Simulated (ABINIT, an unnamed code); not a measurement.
## A GW run on MgO (P6_3mc) in ABINIT, with inputs changed

A base run on MgO (P6_3mc), then changed inputs.

Method: PBEsol and many-body steps on it, plane waves, in ABINIT 10.8.3.

## Step 1: Set-up

It takes space group P6_3mc (No. 186, hexagonal). The conventional cell has a = 3.308 Å, b = 3.308 Å, c = 4.983 Å, α = 90.00°, β = 90.00°, γ = 120.00°. Nearest to Mg lie 4 O at 1.97 to 1.99 Å. O has 4 Mg at 1.97 to 1.99 Å nearest. Farther neighbours and most contacts between anions are not listed.

Structure file:

```cif
data_structure
_symmetry_space_group_name_H-M 'P6_3mc'
_symmetry_Int_Tables_number 186
_cell_length_a 3.3078
_cell_length_b 3.3078
_cell_length_c 4.9829
_cell_angle_alpha 90.000
_cell_angle_beta 90.000
_cell_angle_gamma 120.000
_cell_volume 47.22
loop_
_atom_site_label
_atom_site_type_symbol
_atom_site_symmetry_multiplicity
_atom_site_Wyckoff_symbol
_atom_site_fract_x
_atom_site_fract_y
_atom_site_fract_z
_atom_site_occupancy
Mg1 Mg 2 b 0.33333 0.66667 0.00216 1
O1 O 2 b 0.33333 0.66667 0.40244 1
```

The cell and positions are those that the Materials Project relaxed with its own functionals (PBE, PBE+U or r2SCAN), kept fixed. This is not the form that MgO usually takes at ambient conditions.

## Step 2: Screening, 3×3×2 mesh, 73 bands, screening to 141.5 eV

This step: ABINIT 10.8.3; RPA screening on PBEsol, plane waves, norm-conserving pseudopotentials.

The RPA dielectric matrix is built and inverted for each q.

File run.abi:

```
acell 3*1.0 Angstrom
rprim 
  3.307786986490 0.000000000027 0.000000000000
  -1.653893493269 2.864627560595 0.000000000000
  0.000000000000 0.000000000000 4.982881670000
ntypat 2
znucl 12 8
natom 4
typat 1 1 2 2
xred 
  0.333333333333 0.666666666667 0.002159740000
  0.666666666667 0.333333333333 0.502159740000
  0.333333333333 0.666666666667 0.402440260000
  0.666666666667 0.333333333333 0.902440260000
pp_dirpath "pseudos"
pseudos "Mg.upf, O.upf"
ecut 38
ngkpt 3 3 2
nshiftk 1
shiftk 0 0 0
kptopt 1
chksymbreak 0
istwfk *1
occopt 1
irdwfk 1
optdriver 3
nband 73
ecuteps 5.2
inclvkb 2
awtr 1
symchi 1
indata_prefix "in"
outdata_prefix "out"
tmpdata_prefix "tmp"
```

On the command line:

```
$ OMP_NUM_THREADS=1 mpirun -n 4 abinit run.abi > log
```

Log:

```text
.Version 10.8.3 of ABINIT. v10.8.2 released Aug 2026.

 Symmetries : space group P6_3 m c (#186); Bravais hP (primitive hexag.)
[... echo of the input left out ...]
== DATASET  1 ==================================================================
-   mpi_nproc: 4, omp_nthreads: 1 (-1 if OMP is not activated)

--- !DatasetInfo
iteration_state: {dtset: 1, }
dimensions: {natom: 4, nkpt: 6, mband: 73, nsppol: 1, nspinor: 1, nspden: 1, mpw: 3588, }
cutoff_energies: {ecut:  38.0, pawecutdg:  -1.0, }
electrons: {nelect:   3.20000000E+01, charge:   0.00000000E+00, occopt:   1.00000000E+00, tsmear:   1.00000000E-02, }

 SCREENING: Calculation of the susceptibility and dielectric matrices

 Based on a program developped by R.W. Godby, V. Olevano, G. Onida, and L. Reining.
 Incorporated in ABINIT by V. Olevano, G.-M. Rignanese, and M. Torrent.
.Using double precision arithmetic ; gwpc =  8

[... cell and pseudopotentials left out ...]
--------------------------------------------------------------------------------

 ==== K-mesh for the wavefunctions ====
 Number of points in the irreducible wedge :     6
[... list of points left out ...]
 Together with 12 symmetry operations and time-reversal symmetry
 yields    18 points in the full Brillouin Zone.

 ==== Q-mesh for the screening function ====
 Number of points in the irreducible wedge :     6
[... list of points left out ...]
 Together with 12 symmetry operations and time-reversal symmetry
 yields    18 points in the full Brillouin Zone.

 setmesh: FFT mesh size selected  =    24x   24x   36
          total number of points  =        20736

 vcoul_init : cutoff-mode = AUXILIARY_FUNCTION
 q-points for optical limit:   1
     1)      0.000010    0.000020    0.000030

- screening: taking advantage of time-reversal symmetry
- Maximum band index for partially occupied states nbvw = 16
- Remaining bands to be divided among processors   nbcw = 57
- Number of bands treated by each node ~14

 Number of electrons calculated from density =   32.0000; Expected =   32.0000
 average of density, n =  0.100431
 r_s =    1.3346
 omega_plasma =   30.5696 [eV]

 calculating chi0 at frequencies [eV] :
  1    0.000000E+00    0.000000E+00
  2    0.000000E+00    3.056956E+01

--------------------------------------------------------------------------------
  q-point number  1        q = ( 0.000000, 0.000000, 0.000000) [r.l.u.]
--------------------------------------------------------------------------------
[... chi0 elements left out ...]
 For q-point:  0.000010 0.000020 0.000030
  dielectric constant =   3.1514
  dielectric constant without local fields =   3.3918

  Average fulfillment of the sum rule on Im[epsilon] for q-point    1 :     42.34  [%]
[... wings left out ...]
  q-point number  2        q = ( 0.333333, 0.000000, 0.000000) [r.l.u.]
--------------------------------------------------------------------------------
[... chi0 elements left out ...]
  Average fulfillment of the sum rule on Im[epsilon] for q-point    2 :     48.32  [%]

 [... 4 further q-points ...]
```

Run time: 9 s. Hardware: 4 MPI ranks of Arm Neoverse V1, shared host; peak memory 0.54 GiB.

Numbers from this step:

- ε∞ with local fields, on this mesh, along the program's q direction: 3.151
- the same without local fields: 3.392
- plasma frequency: 30.57 eV
- plane waves in the screening matrix: 183

Local fields lower ε∞ by 7 %. On a Γ-centred mesh this coarse the value itself is usually too large, while a short band sum pulls it down.

## Step 3: Base

The self-energy is evaluated for the states that the input lists, and the levels follow from it, in one-shot runs by the linearised quasiparticle equation.

This step: G0W0 on PBEsol, plane waves, norm-conserving pseudopotentials.

run.abi: that of step 2 with these lines changed.

```diff
@@ -25,8 +25,15 @@
 irdwfk 1
-optdriver 3
+optdriver 4
 nband 73
+gwcalctyp 0
+ecutsigx 38
+symsigma 1
+nkptgw 1
+kptgw 
+  0.0000000000 0.0000000000 0.0000000000
+bdgw 
+  14 18
 ecuteps 5.2
-inclvkb 2
-awtr 1
-symchi 1
+irdscr 1
+ppmodel 1
 indata_prefix "in"
```

Log:

```text
.Version 10.8.3 of ABINIT. v10.8.2 released Aug 2026.

 Symmetries : space group P6_3 m c (#186); Bravais hP (primitive hexag.)
[... echo of the input left out ...]
== DATASET  1 ==================================================================
-   mpi_nproc: 4, omp_nthreads: 1 (-1 if OMP is not activated)

--- !DatasetInfo
iteration_state: {dtset: 1, }
dimensions: {natom: 4, nkpt: 6, mband: 73, nsppol: 1, nspinor: 1, nspden: 1, mpw: 3588, }
cutoff_energies: {ecut:  38.0, pawecutdg:  -1.0, }
electrons: {nelect:   3.20000000E+01, charge:   0.00000000E+00, occopt:   1.00000000E+00, tsmear:   1.00000000E-02, }

 SIGMA: Calculation of the GW corrections

 Based on a program developped by R.W. Godby, V. Olevano, G. Onida, and L. Reining.
 Incorporated in ABINIT by V. Olevano, G.-M. Rignanese, and M. Torrent.
.Using double precision arithmetic ; gwpc =  8

[... cell and pseudopotentials left out ...]
--------------------------------------------------------------------------------

 ==== K-mesh for the wavefunctions ====
 Number of points in the irreducible wedge :     6
[... list of points left out ...]
 Together with 12 symmetry operations and time-reversal symmetry
 yields    18 points in the full Brillouin Zone.

 ==== Q-mesh for screening function ====
 Number of points in the irreducible wedge :     6
[... list of points left out ...]
 Together with 12 symmetry operations and time-reversal symmetry
 yields    18 points in the full Brillouin Zone.

 vcoul_init : cutoff-mode = AUXILIARY_FUNCTION
 q-points for optical limit:   1
     1)      0.000010    0.000020    0.000030
 setmesh: FFT mesh size selected  =    32x   32x   54
          total number of points  =        55296

 Number of electrons calculated from density =   32.0000; Expected =   32.0000
 average of density, n =  0.100431
 r_s =    1.3346
 omega_plasma =   30.5696 [eV]

 === KS Band Gaps ===
  >>>> For spin  1
   Minimum direct gap =   3.3649 [eV], located at k-point      :   0.0000  0.0000  0.0000
   Fundamental gap    =   3.3649 [eV], Top of valence bands at :   0.0000  0.0000  0.0000
                                       Bottom of conduction at :   0.0000  0.0000  0.0000
 SIGMA fundamental parameters:
 PLASMON POLE MODEL  1
 number of plane-waves for SigmaX                 3549
 number of plane-waves for SigmaC and W            183
 number of plane-waves for wavefunctions          3549
 number of bands                                    73
 number of independent spin polarizations            1
 number of spinorial components                      1
 number of k-points in IBZ                           6
 number of q-points in IBZ                           6
 number of symmetry operations                      12
 number of k-points in BZ                           18
 number of q-points in BZ                           18
 number of frequencies for dSigma/dE                 9
 frequency step for dSigma/dE [eV]                0.25
 number of omega for Sigma on real axis              0
 max omega for Sigma on real axis  [eV]           0.00
 zcut for avoiding poles [eV]                     0.10

 EPSILON^-1 parameters (SCR file):
 dimension of the eps^-1 matrix on file            183
 dimension of the eps^-1 matrix used               183
 number of plane-waves for wavefunctions          3549
 number of bands                                    73
 number of q-points in IBZ                           6
 number of frequencies                               2
 number of real frequencies                          1
 number of imag frequencies                          1

 matrix elements of self-energy operator (all in [eV])

 Perturbative Calculation

--- !SelfEnergy_ee
iteration_state: {dtset: 1, }
kpoint     : [   0.000,    0.000,    0.000, ]
spin       : 1
KS_gap     :    3.365
QP_gap     :    5.313
Delta_QP_KS:    1.948
data: !SigmaeeData |
     Band     E0 <VxcDFT>   SigX SigC(E0)      Z dSigC/dE  Sig(E)    E-E0       E
       14   1.814 -19.089 -24.713   4.406   0.789  -0.267 -20.050  -0.961   0.853
       15   1.814 -19.089 -24.713   4.406   0.789  -0.267 -20.050  -0.961   0.853
       16   2.259 -19.448 -24.889   4.360   0.791  -0.265 -20.303  -0.855   1.404
       17   5.624 -10.879  -6.575  -3.021   0.852  -0.173  -9.785   1.094   6.717
       18  10.677 -10.754  -5.463  -3.591   0.854  -0.171  -9.302   1.451  12.129

== END DATASET(S) ==============================================================
================================================================================

 -outvars: echo values of variables after computation  --------
           etotal      0.0000000000E+00
            nband          73
             nkpt           6
          spgroup         186
 [... the other variables as echoed above ...]

 Calculation completed.
```

Elapsed: 3.3 s, on 4 MPI ranks; peak memory 0.47 GiB.

Numbers from this step:

```yaml
g0w0_gap_on_the_points_computed: 5.313 eV
starting_gap_on_the_mesh: 3.365 eV
k_of_the_valence_top: 0, 0, 0
k_of_the_conduction_bottom: 0, 0, 0
z_at_the_valence_top: 0.791
z_at_the_conduction_bottom: 0.852
least_direct_g0w0_gap_on_the_computed_points: 5.313 eV
```

The gap on the mesh goes from 3.36 eV to 5.31 eV, a correction of +1.95 eV.

## Step 4: Another k mesh than the file's

run.abi: that of step 3 with these lines changed.

```diff
@@ -17,3 +17,3 @@
 ecut 38
-ngkpt 3 3 2
+ngkpt 4 4 3
 nshiftk 1
```

Log:

```text
.Version 10.8.3 of ABINIT. v10.8.2 released Aug 2026.

 Symmetries : space group P6_3 m c (#186); Bravais hP (primitive hexag.)
================================================================================
 Values of the parameters that define the memory need of the present run
     intxc =       0    ionmov =       0      iscf =       7    lmnmax =       5
     lnmax =       5     mgfft =      54  mpssoang =       3    mqgrid =    3001
     natom =       4  nloc_mem =       1    nspden =       1   nspinor =       1
    nsppol =       1      nsym =      12    n1xccc =    2501    ntypat =       2
    occopt =       1   xclevel =       2
-    mband =          73        mffmem =           1         mkmem =           2
       mpw =        3583          nfft =       69984          nkpt =           8
================================================================================
  Rough estimation (10% accuracy) of disk space for files :
================================================================================

--------------------------------------------------------------------------------
------------- Echo of variables that govern the present computation ------------
--------------------------------------------------------------------------------
 -outvars: echo values of preprocessed input variables --------
            acell      1.8897261259E+00  1.8897261259E+00  1.8897261259E+00 Bohr

             bdgw          14      18
      chksymbreak           0
             ecut      3.80000000E+01 Hartree
          ecuteps      5.20000000E+00 Hartree
         ecutsigx      3.80000000E+01 Hartree
          ecutwfn      3.80000000E+01 Hartree
-          fftalg         312
           irdscr           1
           irdwfk           1

              ixc     -116133
[...]
.Using double precision arithmetic ; gwpc =  8

 Real(R)+Recip(G) space primitive vectors, cartesian coordinates (Bohr,Bohr^-1):
 R(1)=  6.2508115  0.0000000  0.0000000  G(1)=  0.1599792  0.0923641  0.0000000
 R(2)= -3.1254057  5.4133615  0.0000000  G(2)=  0.0000000  0.1847281  0.0000000
 R(3)=  0.0000000  0.0000000  9.4162817  G(3)=  0.0000000  0.0000000  0.1061990
 Unit cell volume ucvol=  3.1862722E+02 bohr^3
 Angles (23,13,12)=  9.00000000E+01  9.00000000E+01  1.20000000E+02 degrees

--- Pseudopotential description ------------------------------------------------
- Mg Generated using ONCVPSP code by D. R. Hamann
- 12.00000  10.00000  180301                  znucl, zion, pspdat
12 -116133 1 -1 1510                          pspcod,pspxc,lmax,lloc,mmax
     nproj     2     2     0
  pspatm : epsatm=    9.18226799
         --- l  ekb(1:nproj) -->
[...]
pspatm: atomic psp has been read  and splines computed

- O Generated using ONCVPSP code by D. R. Hamann
-  8.00000   6.00000  180301                  znucl, zion, pspdat
12 -116133 2 -1 936                           pspcod,pspxc,lmax,lloc,mmax
     nproj     2     2     1
  pspatm : epsatm=    6.22910120
         --- l  ekb(1:nproj) -->
             0    6.050032    0.820363
             1   -4.739617   -1.153841
             2   -1.335834
 pspatm: atomic psp has been read  and splines computed

   9.86327628E+02                                ecore*ucvol(ha*bohr**3)
--------------------------------------------------------------------------------

--- !ERROR
message: |
    Cannot continue, basic dimensions/parameters reported in the header do not agree with input file.
    Check consistency between the content of the WFK external file and the input file.

--- !ERROR
message: |
    Cannot continue, basic dimensions/parameters reported in the header do not agree with input file.
    Check consistency between the content of the WFK external file and the input file.

--- from the log ---
Cannot continue, basic dimensions/parameters reported in the header do not agree with input file.
    Check consistency between the content of the WFK external file and the input file.
```

Run time: 1.6 s. Hardware: 4 MPI ranks; peak memory 0.06 GiB.

The run stopped with an error after 1.6 s.

The program's words: Cannot continue, basic dimensions/parameters reported in the header do not agree with input file. Check consistency between the content of the WFK external file and the input file.

The fault put into this input: another k mesh than the file's.

## Step 5: Side by side

Times are wall times on 4 MPI ranks of Arm Neoverse V1, shared host, good to a factor of about two. A run's time includes the screening step that it read.

```csv
run,mesh,bands,screening cutoff (eV),DFT gap (eV),gap on the mesh (eV),direct (eV),ε∞ used,time
base,3×3×2,73,141.5,3.365,5.313,5.313,3.15,12 s
```

## Step 6: Results

| Property | Result |
| --- | --- |
| base | 5.313 eV |
| known limits | not at the basis limit; coarse k mesh |

**Reading.** Bands and cutoff are finite, so the gap is not at the basis limit. The miss can reach some tenths of an eV and take either sign; the mesh is an error of its own. In the G0W0 run levels were corrected at 1 k point alone, so a gap called «on the mesh» is the least over those, and an edge elsewhere would be missed. The 3×3×2 mesh is coarse for this cell, which bears on the long-range parts of exchange and screening.

[Paths, hosts, dates, memory and timing lines, banners, echoed tables and standing remarks are left out of the program output.]

[Logs are printed without paths, hosts, clocks, repeated set-up lines and the standing remarks that a program may print on its own settings, such as how far it seeks lower states.]

[Runs of the session that timed out or met a known fault of the program may be left out.]

[Hosts, paths, dates, database ids (printed as entryN), source tags and the programs' standing remarks are cut or masked in the printed files.]

[G0W0 gaps are taken among the corrected bands and points alone; a level outside them can change the order at an edge.]

[Where the unnamed code stands beside ABINIT at settings called matched, ABINIT's density can come from a denser mesh and the files from another edition; pairs whose starting gaps differed by over 0.03 eV were left out, so agreement reads better than it is.]
